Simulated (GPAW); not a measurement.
# Cu K-edge XANES of MgCu2S2 (R3m), part 4 of 4

How do site, polarisation and core hole shape the Cu K edge of MgCu2S2 (R3m)?

GPAW 26.7.0; X-ray absorption from dipole matrix elements to empty bands, plane-wave PAW RPBE.

So far. Step 7 (Spectrum with XCH, Cu atom 2): Main maxima below 29 eV (height): 3.8 eV (1.27), 13.6 eV (1.22) and 26.6 eV (0.98).  Step 7 (Spectrum with XCH, Cu atom 2): The total-energy difference is 9012.18 eV. With the free-atom term of -29.93 eV for this edge, the photon energy is 8982.25 eV.

### Step 9. Spectrum with XCH, Cu atom 1

A test of how far the result depends on this setting.

Changed against the first core-hole run: cutoff (eV) to 300.

xas.py reads:

```python
import numpy as np
from ase import Atoms
from ase.parallel import parprint, paropen
from gpaw import GPAW, PW, FermiDirac, Mixer, MixerDif, setup_paths
from gpaw.test import gen
setup_paths.insert(0, '.')
gen('Cu', name='fch1s', xcname='RPBE', corehole=(1, 0, 1), write_xml=True)
from gpaw.mpi import world
world.barrier()

atoms = Atoms('Cu6S6Mg3',
    cell=[[0, 6.72139129, 0],
     [5.82089561, 3.36069564, 0],
     [-1.94029854, -1.12023188, -6.78632095]],
    scaled_positions=[[0, 0.84330155, 0.52990465],
     [0.33333333, 0.17663488, 0.52990465],
     [0.66666667, 0.50996822, 0.52990465],
     [0, 0.39242302, 0.17726906],
     [0.33333333, 0.72575635, 0.17726906],
     [0.66666667, 0.05908969, 0.17726906],
     [0, 0.50442852, 0.51328556],
     [0.33333333, 0.83776185, 0.51328556],
     [0.66666667, 0.17109519, 0.51328556],
     [0, 0.01324649, 0.03973947],
     [0.33333333, 0.34657982, 0.03973947],
     [0.66666667, 0.67991316, 0.03973947],
     [0, 0.62239376, 0.86718128],
     [0.33333333, 0.95572709, 0.86718128],
     [0.66666667, 0.28906043, 0.86718128]],
    pbc=True)
atoms.calc = calc = GPAW(legacy_gpaw=True, mode=PW(300, force_complex_dtype=True), xc='RPBE', setups={0: 'fch1s'},
    kpts={'size': (3, 3, 3), 'gamma': True}, occupations=FermiDirac(0.1),
    charge=-1, mixer=Mixer(0.1, 5, 50), maxiter=150,
    convergence={'density': 0.0001, 'eigenstates': 1e-6}, txt='scf.txt')
energy = atoms.get_potential_energy() + calc.get_reference_energy()
ef = calc.get_fermi_level()
out = dict(energy=energy, fermi=ef, forces=atoms.get_forces().tolist())
parprint(f'all-electron energy {energy:.4f} eV, Fermi level {ef:.4f} eV')
ev = np.array([[calc.get_eigenvalues(k, s) for k in range(len(calc.get_ibz_k_points()))] for s in range(calc.get_number_of_spins())])
out['homo'], out['lumo'], out['counts'] = ev[ev < ef].max(), ev[ev > ef].min(), sorted(set((ev < ef).sum((0, 2)).tolist()))
out['filled'] = (ev[:, 0] < ef).sum(1).tolist()

from ase.units import Ha
from gpaw.xas import dipole_matrix_elements
nb = int(calc.get_number_of_electrons() / 2) + 160
top, nb = nb, nb + 8 + nb // 12
nscf = calc.fixed_density(kpts={'size': (3, 3, 3), 'gamma': True}, nbands=nb,
    convergence={'bands': top, 'eigenstates': 5e-3}, maxiter=60, txt='nscf.txt')
cell = atoms.cell.array
ops = [cell.T @ U.T @ np.linalg.inv(cell.T) for U in nscf.wfs.kd.symmetry.op_scc]
E = np.arange(-6, 34, 0.1)
fwhm = np.interp(E, [4, 25], [1.55, 3.5])
Y, X, zero, highest = 0, 0, 1e9, 1e9
for spin in range(nscf.get_number_of_spins()):
    wfs = nscf.wfs
    mine = wfs.bd.get_slice()  # this rank's bands
    A = dipole_matrix_elements(wfs.setups[0])
    eps = np.zeros((wfs.kd.nibzkpts, nb))
    d = np.zeros((3, A.shape[1], wfs.kd.nibzkpts, nb), complex)
    for kpt in wfs.kpt_u:
        if kpt.s == spin and 0 in kpt.P_ani:
            eps[kpt.k, mine] = kpt.eps_n * Ha
            d[:, :, kpt.k, mine] = (kpt.weight * wfs.nspins / 2) ** 0.5 * np.inner(A, kpt.P_ani[0])
    world.sum(eps)
    world.sum(d)
    T = np.einsum('amkn,bmkn->abkn', d, d.conj()).real
    T = sum(np.einsum('ai,ijkn,bj->abkn', R, T, R) for R in ops) / len(ops)
    empty = eps > ef
    zero, highest = min(zero, eps[empty].min()), min(highest, eps[:, top - 1].min())
    lines = [(eps, T, empty)] if spin == 0 else lines + [(eps, T, empty)]
for eps, T, empty in lines:
    f = np.einsum('aakn->akn', T).reshape(3, -1)
    x = eps.ravel() - zero
    w = np.interp(x, E, fwhm) / 2.35482
    g = np.exp(-0.5 * ((E[:, None] - x) / w) ** 2) / (w * (2 * np.pi) ** 0.5)
    Y = Y + (f * empty.ravel()) @ g.T
    X = X + (f * ~empty.ravel()) @ g.T
out.update(E=E.round(2).tolist(), xas=Y.tolist(), xes=X.tolist(), zero=zero, valid=highest - zero, nk=len(eps), nb=nb)
for i in range(0, len(E), 10):
    parprint(f'{E[i]:7.2f}', *(f'{v:10.3e}' for v in Y[:, i]))
import json
with paropen('out.json', 'w') as f:
    json.dump(out, f)
```

On the command line:

```
$ OMP_NUM_THREADS=1 mpirun -n 4 gpaw python xas.py
```

Numbers of over 12 decimals in the logs are rounded to 6 here.

What it wrote:

```text
Input parameters:
  charge: -1
  convergence: {density: 0.0001,
                eigenstates: 1e-06}
  kpts: {gamma: True,
         size: (3, 3, 3)}
  maxiter: 150
  mixer: {backend: pulay,
          beta: 0.1,
          method: separate,
          nmaxold: 5,
          weight: 50}
  mode: {ecut: 300.0,
         force_complex_dtype: True,
         name: pw}
  occupations: {fixmagmom: False,
[...]
*d    :     0.269722
--------------------------------

Diagonalizing with gridspacing h=0.050

state   all-electron     PAW
-------------------------------
4s:      -0.498941    -0.499084
4p:      -0.283319    -0.283415
3d:      -0.730278    -0.730685
*f:                   -0.020557
-------------------------------
all-electron energy -342728.5939 eV, Fermi level 7.4393 eV
[...]
32.00  1.708e-07  1.701e-07  1.797e-07
  33.00  1.643e-07  1.637e-07  1.776e-07
[key lines of the parts left out:]
Converged after 16 iterations.
Dipole moment: (3.541294, 2.044465, 30.749602) |e|*Ang
Free energy:    -57.832678
Fermi level: 7.43928
```

Wall time 72 s (4 MPI ranks of Intel Xeon Platinum 8375C at 2.90GHz (Ice Lake), shared host); peak memory 0.39 GiB.

```tsv
E (eV)	first run	this run
-2.0	0.00	0.00
-1.0	0.04	0.05
0.0	0.36	0.40
1.0	0.74	0.75
2.0	0.79	0.79
3.0	0.80	0.80
4.0	1.05	1.04
5.0	0.92	0.92
6.0	0.79	0.79
7.0	1.13	1.13
8.0	1.35	1.35
9.0	1.26	1.26
10.0	1.13	1.13
11.0	1.10	1.10
12.0	1.04	1.04
13.0	0.99	0.99
14.0	1.01	1.00
15.0	0.97	0.97
16.0	0.98	0.97
17.0	1.03	1.03
18.0	1.04	1.04
19.0	1.06	1.05
20.0	1.08	1.08
21.0	1.06	1.05
22.0	1.00	1.00
23.0	0.96	0.96
24.0	0.93	0.93
25.0	0.97	0.96
26.0	1.07	1.07
27.0	1.19	1.18
28.0	1.24	1.23
29.0	1.20	1.20
30.0	1.12	1.12
```

The scaled spectrum changes by 1 % r.m.s. The highest intensity below 24 eV stays at 8.0 eV.

The photon energy of the zero moves by +0.00 eV.

### Step 10. With and without the hole

Both curves are counted from their own zero, so only the shift of weight within the empty states shows.

```tsv
E (eV)	no hole	XCH
-2.0	0.00	0.00
-1.0	0.00	0.04
0.0	0.07	0.36
1.0	0.33	0.74
2.0	0.62	0.79
3.0	0.70	0.80
4.0	0.66	1.05
5.0	0.95	0.92
6.0	0.89	0.79
7.0	0.80	1.13
8.0	0.98	1.35
9.0	1.43	1.26
10.0	1.54	1.13
11.0	1.14	1.10
12.0	1.04	1.04
13.0	1.22	0.99
14.0	1.29	1.01
15.0	1.20	0.97
16.0	1.09	0.98
17.0	1.04	1.03
18.0	1.11	1.04
19.0	1.22	1.06
20.0	1.28	1.08
21.0	1.26	1.06
22.0	1.20	1.00
23.0	1.14	0.96
24.0	1.10	0.93
25.0	1.08	0.97
26.0	1.09	1.07
27.0	1.18	1.19
28.0	1.33	1.24
29.0	1.45	1.20
30.0	1.45	1.12
```

With each curve scaled to its own mean, the area from −2 to 6 eV with the hole is 5.1 against 3.8, and the centre of weight from −1 to 20 eV moves by -0.9 eV: the hole pulls the absorber's empty states down.

### Step 11. Site by site

```tsv
atom	surroundings	onset shift (eV)	energy of the highest intensity below 24 eV
1	3 S at 2.24 Å (trigonal planar, site symmetry 3m)	+0.00	8.0
2	1 S at 2.28 Å and 3 S at 2.43 Å (distorted tetrahedral, site symmetry 3m)	+0.16	3.8
```

On one energy scale, from the first site's zero:

```tsv
E (eV)	atom 1	atom 2
-2.0	0.00	0.00
-1.0	0.04	0.02
0.0	0.36	0.24
1.0	0.74	0.53
2.0	0.79	0.76
3.0	0.80	1.10
4.0	1.05	1.27
5.0	0.92	1.13
6.0	0.79	0.99
7.0	1.13	0.87
8.0	1.35	0.90
9.0	1.26	0.95
10.0	1.13	0.96
11.0	1.10	0.98
12.0	1.04	1.10
13.0	0.99	1.20
14.0	1.01	1.22
15.0	0.97	1.18
16.0	0.98	1.12
17.0	1.03	1.07
18.0	1.04	0.98
19.0	1.06	0.91
20.0	1.08	0.89
21.0	1.06	0.90
22.0	1.00	0.91
23.0	0.96	0.91
24.0	0.93	0.90
25.0	0.97	0.93
26.0	1.07	0.97
27.0	1.19	0.98
28.0	1.24	0.97
29.0	1.20	0.97
30.0	1.12	0.99
```

### Step 12. Results

* absorber and edge: Cu K, atom 1 of the ground-state input (counted from 1)
* surroundings: 3 S at 2.24 Å (trigonal planar, site symmetry 3m)
* highest intensity below 24 eV: 8.0 eV above the zero, height 1.35
* photon energy of the zero, with the added terms: 8982.1 eV (raw 9012.0 eV; uncertain by a few eV)

The Cu K edge of atom 1, with 3 S at 2.24 Å (trigonal planar, site symmetry 3m), has its highest intensity of the first 24 eV at 8.0 eV above the zero, near 8990 eV in photon energy (uncertain by a few eV), 1.3 times the mean level of the first 20 eV (Gaussian full width 1.55 eV up to 4 eV, rising linearly to 3.5 eV at 25 eV). The Cu K spectra of the 2 sites differ in shape by up to 19 % r.m.s. after the best shift, and their zeros spread over 0.16 eV. With each curve scaled to its own mean, the area from −2 to 6 eV with the hole is 5.1 against 3.8, and the centre of weight from −1 to 20 eV moves by -0.9 eV: the hole pulls the absorber's empty states down. Changing the cutoff (eV) to 300 alters the shape by 1 % r.m.s., so this setting is converged. At the Cu K edge of atom 1 polarisation matters most near 0.8 eV, where the curves differ by 1.6 on this scale. 1 further run of this session is left out of this account as redundant. The script folds with a Gaussian, whereas the core hole's own line is a Lorentzian, so the onset is too steep and the first peak too high. The unit cell's mesh shows no gap over 0.35 eV. That is right for a metallic compound; for a small-gap or correlated insulator it would be the fault of the functional or of the assumed magnetic order, and the hole would be screened too well. The mesh is coarse (0.37 Å⁻¹ between points), so small maxima may be mesh ripples. Lifetime broadening is put in by hand, and intensities beyond about 20 eV depend on it and on the partial waves. The structure is a computed Materials Project entry and may be a hypothetical form.

[Banner, clock and machine lines of the logs are left out without a mark of their own.]

[Logs are printed without paths, hosts, clocks, repeated set-up lines and the standing remarks that a program may print on its own settings, such as how far it seeks lower states.]

[Hosts, paths, dates, database ids (printed as entryN), source tags and the programs' standing remarks are cut or masked in the printed files.]

[Lists of maxima count a maximum above −3 eV only where it reaches 4 % of the highest in the window and stands out from its surroundings by 2 % of it (1.5 % where it reaches 55 %); shoulders and weaker maxima are passed over, and of the rest the first, up to two pre-edge ones and the few strongest are named.]
